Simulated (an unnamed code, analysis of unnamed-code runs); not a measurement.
## Migration in Mg2NCl (R-3m): Mg_i by the interstitialcy path, charge 0

Aim: the barrier of one jump in Mg2NCl (R-3m) at charge 0: Mg_i by the interstitialcy path. The model is a cell of 72 host atoms with 1 Mg put in; Mg is the atom that moves.

Program: the unnamed code. Level of theory: plane-wave PAW DFT, PBEsol; nudged elastic band between two relaxed defect structures. Results are calculated unless marked as measured.

### Step 1. The structure

The cell holds 73 atoms: 37 Mg, 18 N and 18 Cl. Its edges and angles: a = 9.861 Å, b = 9.861 Å, c = 12.456 Å, α = 74.7°, β = 74.7°, γ = 60.0°. It derives from Mg2NCl (space group R-3m). Nearest the centre at fractional (0.360, 0.527, 0.880): Mg13 at 1.09 Å, Mg73 at 1.09 Å, N39 at 1.81 Å, Cl36 at 2.17 Å, Cl44 at 2.17 Å, Mg29 at 2.57 Å, Mg37 at 2.57 Å, N15 at 2.95 Å.

As a file:

```xyz
73
Lattice="-4.9305 8.5399 0.0000 -9.8610 0.0000 0.0000 -3.2870 1.8977 11.8639" Properties=species:S:1:pos:R:3 pbc="T T T"
Mg   -4.9305    2.8466    3.9720
Mg   -1.6435    0.9489    1.9599
N    -3.2870    1.8977    2.9660
Cl    0.0000    0.0000    0.0000
Mg   -6.5740    3.7955    9.9040
Mg   -3.2870    1.8977    7.8919
N    -4.9305    2.8466    8.8979
Cl   -1.6435    0.9489    5.9320
Mg   -8.2175    2.8466    3.9720
Mg   -4.9305    0.9489    1.9599
N    -6.5740    1.8977    2.9660
Cl   -3.2870    0.0000    0.0000
Mg   -9.8610    3.7955    9.9040
Mg   -6.5740    1.8977    7.8919
N    -8.2175    2.8466    8.8979
Cl   -4.9305    0.9489    5.9320
Mg  -11.5045    2.8466    3.9720
Mg   -8.2175    0.9489    1.9599
N    -9.8610    1.8977    2.9660
Cl   -6.5740    0.0000    0.0000
Mg  -13.1480    3.7955    9.9040
Mg   -9.8610    1.8977    7.8919
N   -11.5045    2.8466    8.8979
Cl   -8.2175    0.9489    5.9320
Mg   -6.5740    5.6932    3.9720
Mg   -3.2870    3.7955    1.9599
N    -4.9305    4.7444    2.9660
Cl   -1.6435    2.8466    0.0000
Mg   -8.2175    6.6421    9.9040
Mg   -4.9305    4.7444    7.8919
N    -6.5740    5.6932    8.8979
Cl   -3.2870    3.7955    5.9320
Mg   -9.8610    5.6932    3.9720
Mg   -6.5740    3.7955    1.9599
N    -8.2175    4.7444    2.9660
Cl   -4.9305    2.8466    0.0000
Mg  -11.5045    6.6421    9.9040
Mg   -8.2175    4.7444    7.8919
N    -9.8610    5.6932    8.8979
Cl   -6.5740    3.7955    5.9320
Mg  -13.1480    5.6932    3.9720
Mg   -9.8610    3.7955    1.9599
N   -11.5045    4.7444    2.9660
Cl   -8.2175    2.8466    0.0000
Mg  -14.7915    6.6421    9.9040
Mg  -11.5045    4.7444    7.8919
N   -13.1480    5.6932    8.8979
Cl   -9.8610    3.7955    5.9320
Mg   -8.2175    8.5399    3.9720
Mg   -4.9305    6.6421    1.9599
N    -6.5740    7.5910    2.9660
Cl   -3.2870    5.6932    0.0000
Mg   -9.8610    9.4887    9.9040
Mg   -6.5740    7.5910    7.8919
N    -8.2175    8.5399    8.8979
Cl   -4.9305    6.6421    5.9320
Mg  -11.5045    8.5399    3.9720
Mg   -8.2175    6.6421    1.9599
N    -9.8610    7.5910    2.9660
Cl   -6.5740    5.6932    0.0000
Mg  -13.1480    9.4887    9.9040
Mg   -9.8610    7.5910    7.8919
N   -11.5045    8.5399    8.8979
Cl   -8.2175    6.6421    5.9320
Mg  -14.7915    8.5399    3.9720
Mg  -11.5045    6.6421    1.9599
N   -13.1480    7.5910    2.9660
Cl   -9.8610    5.6932    0.0000
Mg  -16.4350    9.4887    9.9040
Mg  -13.1480    7.5910    7.8919
N   -14.7915    8.5399    8.8979
Cl  -11.5045    6.6421    5.9320
Mg   -9.8610    5.6932   10.9862
```

The cell's shortest repeat is 9.9 Å.

### Step 2. Relaxation of the start point, charge 0

A barrier is counted from a minimum, so both ends are relaxed first. Small random displacements break the symmetry of the ideal sites, so that the defect can distort if it gains by it.

The input, q0.start/input.yaml:

```yaml
crystal:
  lattice:
    - [-4.93049287, 8.53986416, 0.0]
    - [-9.86098574, 0.0, 0.0]
    - [-3.28699525, 1.89774759, 11.86390252]
  atoms:
    - { symbol: Mg, position: [0.25893348, 0.25893348, 0.33479935] }
    - { symbol: Mg, position: [0.07439986, 0.07439986, 0.16520065] }
    - { symbol: "N", position: [0.16666667, 0.16666667, 0.25] }
    - { symbol: Cl, position: [0.0, 0.0, 0.0] }
    - { symbol: Mg, position: [0.25893348, 0.25893348, 0.83479935] }
    - { symbol: Mg, position: [0.07439986, 0.07439986, 0.66520065] }
    - { symbol: "N", position: [0.16666667, 0.16666667, 0.75] }
    - { symbol: Cl, position: [0.0, 0.0, 0.5] }
    - { symbol: Mg, position: [0.25893348, 0.59226681, 0.33479935] }
    - { symbol: Mg, position: [0.07439986, 0.40773319, 0.16520065] }
    - { symbol: "N", position: [0.16666667, 0.5, 0.25] }
    - { symbol: Cl, position: [0.0, 0.33333333, 0.0] }
    - { symbol: Mg, position: [0.25893348, 0.59226681, 0.83479935] }
    - { symbol: Mg, position: [0.07439986, 0.40773319, 0.66520065] }
    - { symbol: "N", position: [0.16666667, 0.5, 0.75] }
    - { symbol: Cl, position: [0.0, 0.33333333, 0.5] }
    - { symbol: Mg, position: [0.25893348, 0.92560014, 0.33479935] }
    - { symbol: Mg, position: [0.07439986, 0.74106652, 0.16520065] }
    - { symbol: "N", position: [0.16666667, 0.83333333, 0.25] }
    - { symbol: Cl, position: [0.0, 0.66666667, 0.0] }
    - { symbol: Mg, position: [0.25893348, 0.92560014, 0.83479935] }
    - { symbol: Mg, position: [0.07439986, 0.74106652, 0.66520065] }
    - { symbol: "N", position: [0.16666667, 0.83333333, 0.75] }
    - { symbol: Cl, position: [0.0, 0.66666667, 0.5] }
    - { symbol: Mg, position: [0.59226681, 0.25893348, 0.33479935] }
    - { symbol: Mg, position: [0.40773319, 0.07439986, 0.16520065] }
    - { symbol: "N", position: [0.5, 0.16666667, 0.25] }
    - { symbol: Cl, position: [0.33333333, 0.0, 0.0] }
    - { symbol: Mg, position: [0.59226681, 0.25893348, 0.83479935] }
    - { symbol: Mg, position: [0.40773319, 0.07439986, 0.66520065] }
    - { symbol: "N", position: [0.5, 0.16666667, 0.75] }
    - { symbol: Cl, position: [0.33333333, 0.0, 0.5] }
    - { symbol: Mg, position: [0.59226681, 0.59226681, 0.33479935] }
    - { symbol: Mg, position: [0.40773319, 0.40773319, 0.16520065] }
    - { symbol: "N", position: [0.5, 0.5, 0.25] }
    - { symbol: Cl, position: [0.33333333, 0.33333333, 0.0] }
    - { symbol: Mg, position: [0.59226681, 0.59226681, 0.83479935] }
    - { symbol: Mg, position: [0.40773319, 0.40773319, 0.66520065] }
    - { symbol: "N", position: [0.5, 0.5, 0.75] }
    - { symbol: Cl, position: [0.33333333, 0.33333333, 0.5] }
    - { symbol: Mg, position: [0.59226681, 0.92560014, 0.33479935] }
    - { symbol: Mg, position: [0.40773319, 0.74106652, 0.16520065] }
    - { symbol: "N", position: [0.5, 0.83333333, 0.25] }
    - { symbol: Cl, position: [0.33333333, 0.66666667, 0.0] }
    - { symbol: Mg, position: [0.59226681, 0.92560014, 0.83479935] }
    - { symbol: Mg, position: [0.40773319, 0.74106652, 0.66520065] }
    - { symbol: "N", position: [0.5, 0.83333333, 0.75] }
    - { symbol: Cl, position: [0.33333333, 0.66666667, 0.5] }
    - { symbol: Mg, position: [0.92560014, 0.25893348, 0.33479935] }
    - { symbol: Mg, position: [0.74106652, 0.07439986, 0.16520065] }
    - { symbol: "N", position: [0.83333333, 0.16666667, 0.25] }
    - { symbol: Cl, position: [0.66666667, 0.0, 0.0] }
    - { symbol: Mg, position: [0.92560014, 0.25893348, 0.83479935] }
    - { symbol: Mg, position: [0.74106652, 0.07439986, 0.66520065] }
    - { symbol: "N", position: [0.83333333, 0.16666667, 0.75] }
    - { symbol: Cl, position: [0.66666667, 0.0, 0.5] }
    - { symbol: Mg, position: [0.92560014, 0.59226681, 0.33479935] }
    - { symbol: Mg, position: [0.74106652, 0.40773319, 0.16520065] }
    - { symbol: "N", position: [0.83333333, 0.5, 0.25] }
    - { symbol: Cl, position: [0.66666667, 0.33333333, 0.0] }
    - { symbol: Mg, position: [0.92560014, 0.59226681, 0.83479935] }
    - { symbol: Mg, position: [0.74106652, 0.40773319, 0.66520065] }
    - { symbol: "N", position: [0.83333333, 0.5, 0.75] }
    - { symbol: Cl, position: [0.66666667, 0.33333333, 0.5] }
    - { symbol: Mg, position: [0.92560014, 0.92560014, 0.33479935] }
    - { symbol: Mg, position: [0.74106652, 0.74106652, 0.16520065] }
    - { symbol: "N", position: [0.83333333, 0.83333333, 0.25] }
    - { symbol: Cl, position: [0.66666667, 0.66666667, 0.0] }
    - { symbol: Mg, position: [0.92560014, 0.92560014, 0.83479935] }
    - { symbol: Mg, position: [0.74106652, 0.74106652, 0.66520065] }
    - { symbol: "N", position: [0.83333333, 0.83333333, 0.75] }
    - { symbol: Cl, position: [0.66666667, 0.66666667, 0.5] }
    - { symbol: Mg, position: [0.460884, 0.460884, 0.92602] }
basis:
  ecutwfc: 420
  xc_grid: 2
hamiltonian:
  xc: pbesol
kpoints:
  mp_grid: { grid: [1, 1, 1], shift: [0.25, 0.25, 0.25] }
scf:
  occupations: { method: fixed }
  max_iter: 120
output:
  forces: true
relax:
  f_tol: 0.02
  max_steps: 70
  random_displacement: { amplitude: 0.03, seed: 2869 }
```

Launch:

```
dft run input.yaml --threads 32 --pin off --max-ram 131891MiB --backend cuda --events-out ev --progress --plain --runs-dir out
```

Numbers of over 12 decimals in the logs are rounded to 6 here.

Log:

```text
[... repeated set-up lines and file paths are left out, and long positions are rounded to six places ...]
[...]
Engine: dft, aarch64-unknown-linux-gnu
[...]
Pseudopotential: Mg, paw, valence charge 10, recommended cutoff 420 eV (normal), Mg.paw
Pseudopotential: N, paw, valence charge 5, recommended cutoff 420 eV (normal), N.paw
Pseudopotential: Cl, paw, valence charge 7, recommended cutoff 420 eV (normal), Cl.paw
Functional definition: PBEsol
[...]
Crystal: 73 atoms, lattice volume = 999.077 Å³
Basis set: ecut = 420 eV, 19563 PW (Γ), exchange–correlation on 144×144×180 points (8 copies of the dense FFT grid, shifted against one another)
Bands: 366, of which v1, the nominal top of the filled ones, is band 293 counted from 1 (292 counted from 0)
[...]
k-points: 1
[...]
SCF 1 converged in 8 iterations: F = -96729.333905 eV  dr2 = 1.40e-6
[...]
relax step   1: F+E_penalty+E_count = -96729.33390458 eV  Δ(F+E_penalty+E_count) = +0.000e0 eV  max|allowed force component| = 3.804e0 eV/Å  Δτ_max = 0.0000 Å  (8 SCF iters, dr2 threshold 1.00e-5 eV,  [...]
[... the SCF cycles and remarks between the steps are left out from here to the last step ...]
relax step   9: F+E_penalty+E_count = -96733.52816106 eV  Δ(F+E_penalty+E_count) = -1.552e-2 eV  max|allowed force component| = 1.554e-1 eV/Å  Δτ_max = 0.0445 Å  (5 SCF iters, dr2 threshold 2.19e-5 eV [...]
relax step  12: F+E_penalty+E_count = -96733.54802136 eV  Δ(F+E_penalty+E_count) = -3.372e-3 eV  max|allowed force component| = 7.052e-2 eV/Å  Δτ_max = 0.0944 Å  (8 SCF iters, accepted)
[...]
SCF 14 converged in 9 iterations: F = -96733.550822 eV  dr2 = 3.32e-8
[...]
relax step  15: F+E_penalty+E_count = -96733.55283701 eV  Δ(F+E_penalty+E_count) = -2.015e-3 eV  max|allowed force component| = 1.828e-2 eV/Å  Δτ_max = 0.0199 Å  (6 SCF iters, dr2 threshold 6.50e-7 eV [...]
[...]
SCF converged after 3 iterations
[...]
```

It took 8.3 s on 1 × NVIDIA GB200 with 32 threads of Arm Neoverse V2, shared host; peak memory 1.4 GiB.

Step by step:

| step | energy less that of the first step (eV) | largest force component (eV/Å) |
| --- | --- | --- |
| 1 | 0.0000 | 3.8044 |
| 2 | -2.8600 | 2.0645 |
| 3 | -3.9918 | 0.2890 |
| 4 | -3.8987 | 0.4840 |
| 5 | -4.1299 | 0.1528 |
| 6 | -4.1520 | 0.1371 |
| 7 | -4.1596 | 0.0921 |
| 8 | -4.1787 | 0.2205 |
| 9 | -4.1943 | 0.1554 |
| 10 | -4.1529 | 0.2423 |
| 11 | -4.2107 | 0.0409 |
| 12 | -4.2141 | 0.0705 |
| 13 | -4.2155 | 0.0307 |
| 14 | -4.2169 | 0.0585 |
| 15 | -4.2189 | 0.0183 |
| 16 | -4.2189 | 0.0183 |

Relaxation steps 4, 10 were tried and not accepted.

The atoms that moved most (Å, from the sites as typed, ahead of the random displacement):

| atom | dx | dy | dz | length |
| --- | --- | --- | --- | --- |
| Mg29 | 0.532 | 0.282 | -0.085 | 0.609 |
| Cl36 | 0.086 | -0.160 | 0.514 | 0.545 |
| Cl60 | -0.110 | 0.151 | 0.320 | 0.371 |
| Mg73 | 0.323 | 0.087 | -0.080 | 0.344 |
| Mg13 | -0.070 | -0.254 | -0.203 | 0.333 |
| Mg37 | -0.242 | 0.062 | -0.157 | 0.295 |
| Mg54 | 0.082 | 0.047 | -0.210 | 0.230 |
| Mg34 | 0.009 | -0.019 | 0.198 | 0.199 |

Neighbours of Mg73 at the end:

| atom | distance (Å) |
| --- | --- |
| N39 | 2.054 |
| Cl36 | 2.361 |
| Cl60 | 2.381 |
| Mg29 | 2.434 |
| Cl44 | 2.443 |
| Mg13 | 2.573 |
| Mg37 | 2.660 |
| Mg34 | 3.133 |

This step gave:

```yaml
free_energy: -96733.5528 eV
r_m_s_move_of_the_farther_half_of_the_atoms: 0.07545 Å
largest_move_from_the_ideal_geometry_of_this_structure_a_common_shift_of_the_far_atoms_taken_out: 0.6149 Å
```

The relaxation gained 4.219 eV and ended with a largest force component of 0.018 eV/Å.

### Step 3. Relaxation of the end point, charge 0

The end point is relaxed in the same cell and settings, so that the two energies compare. Atoms more than 3.2 Å from the middle of the hop start where the first relaxation left them, the nearer ones on or close to their ideal places, with small random displacements.

The input, q0.end/input.yaml:

```yaml
crystal:
  lattice:
    - [-4.93049287, 8.53986416, 0.0]
    - [-9.86098574, 0.0, 0.0]
    - [-3.28699525, 1.89774759, 11.86390252]
  atoms:
    - { symbol: Mg, position: [0.25537097, 0.25667064, 0.34255907] }
    - { symbol: Mg, position: [0.07322914, 0.07635983, 0.16657631] }
    - { symbol: "N", position: [0.1628481, 0.16344218, 0.25821661] }
    - { symbol: Cl, position: [0.00508746, -0.00177262, -0.006685] }
    - { symbol: Mg, position: [0.26494113, 0.25860323, 0.83051647] }
    - { symbol: Mg, position: [0.07677643, 0.07990772, 0.65809578] }
    - { symbol: "N", position: [0.16807385, 0.16952857, 0.74571775] }
    - { symbol: Cl, position: [0.00149771, -0.00129273, 0.49712311] }
    - { symbol: Mg, position: [0.2563939, 0.59600846, 0.33843308] }
    - { symbol: Mg, position: [0.06771649, 0.40694712, 0.1770583] }
    - { symbol: "N", position: [0.16193953, 0.50133865, 0.25888605] }
    - { symbol: Cl, position: [0.00466702, 0.33216894, -0.00633073] }
    - { symbol: Mg, position: [0.0387, 0.7054, 0.8257] }
    - { symbol: Mg, position: [0.07697226, 0.40642903, 0.6613868] }
    - { symbol: "N", position: [0.16666667, 0.5, 0.75] }
    - { symbol: Cl, position: [-0.00145605, 0.33423866, 0.50052813] }
    - { symbol: Mg, position: [0.25732954, 0.9236585, 0.33566726] }
    - { symbol: Mg, position: [0.07283511, 0.73897311, 0.16809998] }
    - { symbol: "N", position: [0.16640213, 0.83378733, 0.24869331] }
    - { symbol: Cl, position: [0.0, 0.66666667, 0.0] }
    - { symbol: Mg, position: [0.2583351, 0.93279307, 0.82924262] }
    - { symbol: Mg, position: [0.07225747, 0.74543134, 0.65134552] }
    - { symbol: "N", position: [0.16666667, 0.83333333, 0.75] }
    - { symbol: Cl, position: [-7.254e-05, 0.66770962, 0.49914645] }
    - { symbol: Mg, position: [0.59322817, 0.25716213, 0.33994724] }
    - { symbol: Mg, position: [0.40615604, 0.07184827, 0.17337653] }
    - { symbol: "N", position: [0.49869834, 0.16366431, 0.25890943] }
    - { symbol: Cl, position: [0.33715307, -0.00078756, -0.00502756] }
    - { symbol: Mg, position: [0.59226681, 0.25893348, 0.83479935] }
    - { symbol: Mg, position: [0.40593115, 0.07885973, 0.65661169] }
    - { symbol: "N", position: [0.50753554, 0.15937566, 0.73478157] }
    - { symbol: Cl, position: [0.33359025, 0.00046213, 0.49907651] }
    - { symbol: Mg, position: [0.58977704, 0.59430975, 0.33748936] }
    - { symbol: Mg, position: [0.40264605, 0.4035317, 0.18113881] }
    - { symbol: "N", position: [0.4978617, 0.50044633, 0.25582816] }
    - { symbol: Cl, position: [0.33333333, 0.33333333, 0.0] }
    - { symbol: Mg, position: [0.59226681, 0.59226681, 0.83479935] }
    - { symbol: Mg, position: [0.40773319, 0.40773319, 0.66520065] }
    - { symbol: "N", position: [0.5, 0.5, 0.75] }
    - { symbol: Cl, position: [0.33353833, 0.33434552, 0.49929337] }
    - { symbol: Mg, position: [0.59341039, 0.92311851, 0.33707979] }
    - { symbol: Mg, position: [0.40793239, 0.7399783, 0.16753481] }
    - { symbol: "N", position: [0.49909017, 0.83238201, 0.25209288] }
    - { symbol: Cl, position: [0.33333333, 0.66666667, 0.0] }
    - { symbol: Mg, position: [0.59400506, 0.92289521, 0.82477323] }
    - { symbol: Mg, position: [0.40773319, 0.74106652, 0.66520065] }
    - { symbol: "N", position: [0.50048082, 0.84165839, 0.7401148] }
    - { symbol: Cl, position: [0.33353707, 0.66851871, 0.49832043] }
    - { symbol: Mg, position: [0.92424588, 0.25576457, 0.33958712] }
    - { symbol: Mg, position: [0.73794569, 0.07377099, 0.16988712] }
    - { symbol: "N", position: [0.83328071, 0.16554212, 0.25403688] }
    - { symbol: Cl, position: [0.67066512, -0.01037696, 0.00983086] }
    - { symbol: Mg, position: [0.92906271, 0.25731859, 0.83244125] }
    - { symbol: Mg, position: [0.75130609, 0.06654615, 0.64677927] }
    - { symbol: "N", position: [0.8418841, 0.16106649, 0.7399993] }
    - { symbol: Cl, position: [0.67063025, -0.00216965, 0.49512528] }
    - { symbol: Mg, position: [0.92194397, 0.59548634, 0.33838597] }
    - { symbol: Mg, position: [0.73982729, 0.40765463, 0.17260335] }
    - { symbol: "N", position: [0.83063491, 0.50101951, 0.25359145] }
    - { symbol: Cl, position: [0.66666667, 0.33333333, 0.0] }
    - { symbol: Mg, position: [0.92877131, 0.59218359, 0.8298044] }
    - { symbol: Mg, position: [0.73545266, 0.4051299, 0.67179633] }
    - { symbol: "N", position: [0.83604734, 0.50085253, 0.74494453] }
    - { symbol: Cl, position: [0.66593325, 0.33604414, 0.50139191] }
    - { symbol: Mg, position: [0.92695124, 0.92590225, 0.33322969] }
    - { symbol: Mg, position: [0.74004632, 0.74118332, 0.16688558] }
    - { symbol: "N", position: [0.83333199, 0.83296804, 0.25081327] }
    - { symbol: Cl, position: [0.66864522, 0.66913253, -0.00920978] }
    - { symbol: Mg, position: [0.93423656, 0.92298308, 0.82572885] }
    - { symbol: Mg, position: [0.74810142, 0.74348345, 0.65314522] }
    - { symbol: "N", position: [0.83629593, 0.83317535, 0.74302292] }
    - { symbol: Cl, position: [0.66767778, 0.66779422, 0.49730568] }
    - { symbol: Mg, position: [0.259062, 0.592395, 0.834222] }
basis:
  ecutwfc: 420
  xc_grid: 2
hamiltonian:
  xc: pbesol
kpoints:
  mp_grid: { grid: [1, 1, 1], shift: [0.25, 0.25, 0.25] }
scf:
  occupations: { method: fixed }
  max_iter: 120
output:
  forces: true
relax:
  f_tol: 0.02
  max_steps: 70
  random_displacement: { amplitude: 0.01, seed: 2869 }
```

Log:

```text
[...]
Crystal: 73 atoms, lattice volume = 999.077 Å³
Basis set: ecut = 420 eV, 19563 PW (Γ), exchange–correlation on 144×144×180 points (8 copies of the dense FFT grid, shifted against one another)
Bands: 366, of which v1, the nominal top of the filled ones, is band 293 counted from 1 (292 counted from 0)
[...]
k-points: 1
[...]
SCF iter   1: F=—  HF=-96724.792495 eV  |F-HF|=—  |Δ(HF+E_count)|=         —  Δρ=6.95e-3  dr2=7.35e-1  ethr=1.77e-3  ⟨swp⟩=6.0  Hψ=1075  notcnv=0  defer=71
[...]
SCF iter   2: F=—  HF=-96724.624048 eV  |F-HF|=—  |Δ(HF+E_count)|=   1.68e-1  Δρ=2.43e-3  dr2=8.46e-2  ethr=1.26e-4  ⟨swp⟩=3.0  Hψ=540  notcnv=0  defer=71
[...]
SCF 1 converged in 7 iterations: F = -96724.602525 eV  dr2 = 5.90e-6
[...]
relax step   1: F+E_penalty+E_count = -96724.60252511 eV  Δ(F+E_penalty+E_count) = +0.000e0 eV  max|allowed force component| = 8.408e0 eV/Å  Δτ_max = 0.0000 Å  (7 SCF iters, dr2 threshold 1.00e-5 eV,  [...]
[...]
SCF 9 converged in 6 iterations: F = -96732.459169 eV  dr2 = 9.59e-8
[...]
SCF converged after 6 iterations
[...]
```

Wall time 5.5 s (1 × NVIDIA GB200 with 32 threads); peak memory 1.5 GiB; 24 s of CPU time.

The steps of the relaxation:

| step | energy less that of the first step (eV) | largest force component (eV/Å) |
| --- | --- | --- |
| 1 | 0.0000 | 8.4077 |
| 2 | -5.5584 | 4.2302 |
| 3 | -7.4700 | 1.1383 |
| 4 | -7.7873 | 0.4380 |
| 5 | -7.8339 | 0.1763 |
| 6 | -7.8198 | 0.2354 |
| 7 | -7.8490 | 0.0887 |
| 8 | -7.8560 | 0.0212 |
| 9 | -7.8566 | 0.0102 |

Relaxation step 6 was tried and not accepted.

The atoms that moved most (Å, from the sites as typed, ahead of the random displacement):

| atom | dx | dy | dz | length |
| --- | --- | --- | --- | --- |
| Mg61 | 0.435 | -0.265 | 0.138 | 0.528 |
| Mg69 | -0.404 | -0.262 | 0.159 | 0.507 |
| Mg73 | -0.014 | 0.448 | 0.058 | 0.452 |
| Cl20 | -0.020 | 0.016 | 0.395 | 0.396 |
| Mg62 | -0.018 | 0.031 | -0.262 | 0.264 |
| Mg54 | -0.060 | -0.068 | 0.166 | 0.189 |
| N31 | -0.083 | -0.033 | 0.163 | 0.186 |
| Mg34 | -0.013 | 0.015 | -0.176 | 0.177 |

Neighbours of Mg73 at the end:

| atom | distance (Å) |
| --- | --- |
| N39 | 1.950 |
| N23 | 2.314 |
| N15 | 2.364 |
| Mg13 | 2.366 |
| Cl36 | 2.556 |
| Cl44 | 2.563 |
| Mg46 | 2.732 |
| Mg38 | 2.751 |

Read from the output:

* free energy: -96732.4592 eV
* r.m.s. move of the farther half of the atoms: 0.03154 Å
* largest move from the ideal geometry of this structure, a common shift of the far atoms taken out: 0.5106 Å

The relaxation gained 7.857 eV and ended with a largest force component of 0.010 eV/Å. The end lies 1.094 eV above the start.

(Part 1 of 3 ends here.)

[Logs are printed without paths, hosts, clocks, repeated set-up lines and the standing remarks that a program may print on its own settings, such as how far it seeks lower states.]

[Hosts, paths, dates, database ids (printed as entryN), source tags and the programs' standing remarks are cut or masked in the printed files.]
